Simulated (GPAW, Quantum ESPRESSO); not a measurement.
CuRhO2 (R-3m), Cu L₃ edge of atom 2, with 2 O at 1.91 Å (linear, site symmetry -3m). Method: GPAW, LDA, full core hole (charged cell), 16-atom cell with 6.2 Å between holes, 3×3×3 k points, dipole transitions, Gaussian full width 0.9 eV up to 4 eV, rising linearly to 3.5 eV at 25 eV.

```xyz
4
Lattice="1.5375 0.8877 5.7217 -1.5375 0.8877 5.7217 0.0000 -1.7754 5.7217" Properties=species:S:1:pos:R:3 pbc="T T T"
Rh    0.0000    0.0000    8.5825
Cu    0.0000    0.0000    0.0000
O     0.0000    0.0000   15.2597
O     0.0000    0.0000    1.9053
```

Energy from the lowest empty level; a common scale on which the isotropic spectrum has a mean of 1 over the first 20 eV.

```tsv
E (eV)	curve 1	curve 2
-2.00	0.00	0.00
-1.25	0.00	0.00
-0.50	0.16	0.23
0.25	1.17	1.67
1.00	1.29	1.70
1.75	0.82	1.17
2.50	0.96	1.30
3.25	0.38	0.28
4.00	0.61	0.05
4.75	0.83	0.07
5.50	1.53	0.06
6.25	0.99	0.08
7.00	0.70	0.17
7.75	0.80	0.33
8.50	1.23	0.51
9.25	1.05	0.72
10.00	0.81	0.86
10.75	0.94	1.00
11.50	0.99	0.96
12.25	0.77	0.75
13.00	0.75	0.69
13.75	0.89	0.78
14.50	0.94	0.90
15.25	0.89	0.91
16.00	0.94	0.91
16.75	1.17	1.10
17.50	1.53	1.38
18.25	1.91	1.56
19.00	2.21	1.60
19.75	2.29	1.55
20.50	2.08	1.42
21.25	1.76	1.26
22.00	1.54	1.18
22.75	1.53	1.28
23.50	1.65	1.56
24.25	1.79	1.92
25.00	1.87	2.20
25.75	1.87	2.31
26.50	1.79	2.27
27.25	1.63	2.15
28.00	1.44	1.99
28.75	1.23	1.81
29.50	1.07	1.64
30.25	0.97	1.51
31.00	0.94	1.44
31.75	0.97	1.43
```

The database entry behind the starting cell differs from later determinations by our own check (c about 0.4 % long), so it need not match the best structure at ambient conditions.

The curves are for the electric vector along different Cartesian axes of the cell as given, averaged over the symmetry-equivalent atoms. Which is which?

Curve 1: along x (⊥ c) (the other in-plane axis gives the same curve within 3 %), main maxima 0.7 eV (1.41), 5.5 eV (1.53), 19.6 eV (2.30) and 25.3 eV (1.88). Curve 2: along z (c), main maxima 0.6 eV (1.93), 18.9 eV (1.60) and 25.9 eV (2.31). At an L edge the dipole rule selects empty d (and weakly s) states on the absorber. Each direction probes the empty orbitals that point along it. The hole lies in one spin channel, while the script sums the empty states of both and takes the lower zero; where the two channels are split, this blurs and shifts the curve. Only the L₃ part is meant: spin–orbit coupling of the core level isn't computed and the L₂ copy isn't added.

Run times and hardware (GPAW, LDA, spin-polarised, CuRhO2, cutoff 500 eV), all on 4 MPI ranks of Arm Neoverse V2, shared host:

| run | atoms | k-mesh | spectrum's k-mesh | empty bands | core hole | wall time |
| --- | --- | --- | --- | --- | --- | --- |
| SCF | 4 | 9×9×9 | – | – | – | 2.1 min |
| core-level spectrum | 16 | 3×3×3 | 3×3×3 | 134 | FCH | 4.6 min |

[Banner, clock and machine lines of the logs are left out without a mark of their own.]

[Logs are printed without paths, hosts, clocks, repeated set-up lines and the standing remarks that a program may print on its own settings, such as how far it seeks lower states.]

[Hosts, paths, dates, database ids (printed as entryN), source tags and the programs' standing remarks are cut or masked in the printed files.]

[Lists of maxima count a maximum above −3 eV only where it reaches 4 % of the highest in the window and stands out from its surroundings by 2 % of it (1.5 % where it reaches 55 %); shoulders and weaker maxima are passed over, and of the rest the first, up to two pre-edge ones and the few strongest are named.]

[This study's Quantum ESPRESSO runs used version 7.5.]
